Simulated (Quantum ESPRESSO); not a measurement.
Computed results, one entry a study.

```
! title: Mn2N: parallel and opposed starts
! method: LDA; plane waves with GBRV 1.5 LDA potentials, no spin-orbit coupling (and 1 further level or step)
! program: Quantum ESPRESSO 7.5
! settings of one run: GBRV 1.5 LDA, potential files N: n_lda_v1.2.uspp.F.UPF, Mn: mn_lda_v1.5.uspp.F.UPF, cutoff 544.23 eV, 4×4×4 k-mesh, 105 bands, fermi-dirac occupations, smearing width 0.05 eV, collinear spin, SCF threshold 2.40e-8, mesh matched on, starting moments 4.5 4.5 4.5 4.5 4.5 4.5 4.5 4.5 0 0 0 0 μB
! cost: 3 runs, 28 min in all on 4 MPI ranks of Arm Neoverse V1, shared host (the runs of this entry)
! notes: The run is spin-polarised, with a total moment of 15.33 μB a cell (absolute 16.39).
! lowest state found: ferromagnetic (from ferro ++++++++)
! largest site moment: 1.76 μB
! next state with moments: antiferromagnetic, 37.6 meV a seeded atom higher
CELL_PARAMETERS angstrom
4.39071 0.00000 0.00000
0.00000 5.62292 0.00000
0.00000 0.00000 4.87247
ATOMIC_POSITIONS crystal
Mn 0.74546 0.37653 0.08237
Mn 0.24546 0.12347 0.91763
Mn 0.75454 0.12347 0.58237
Mn 0.25454 0.37653 0.41763
Mn 0.74546 0.62347 0.58237
Mn 0.24546 0.87653 0.41763
Mn 0.75454 0.87653 0.08237
Mn 0.25454 0.62347 0.91763
N 0.00000 0.37217 0.75000
N 0.50000 0.12783 0.25000
N 0.00000 0.62783 0.25000
N 0.50000 0.87217 0.75000
```

[Logs and program files are shortened in this print: banners, set-up blocks, solver, clock and traceback lines can be left out without a mark of their own.]

[Logs are printed without paths, hosts, clocks, repeated set-up lines and the standing remarks that a program may print on its own settings, such as how far it seeks lower states.]

[Hosts, paths, dates, database ids (printed as entryN), source tags and the programs' standing remarks are cut or masked in the printed files.]

[Where a cell is said to come from a database of computed structures, the database is the Materials Project.]
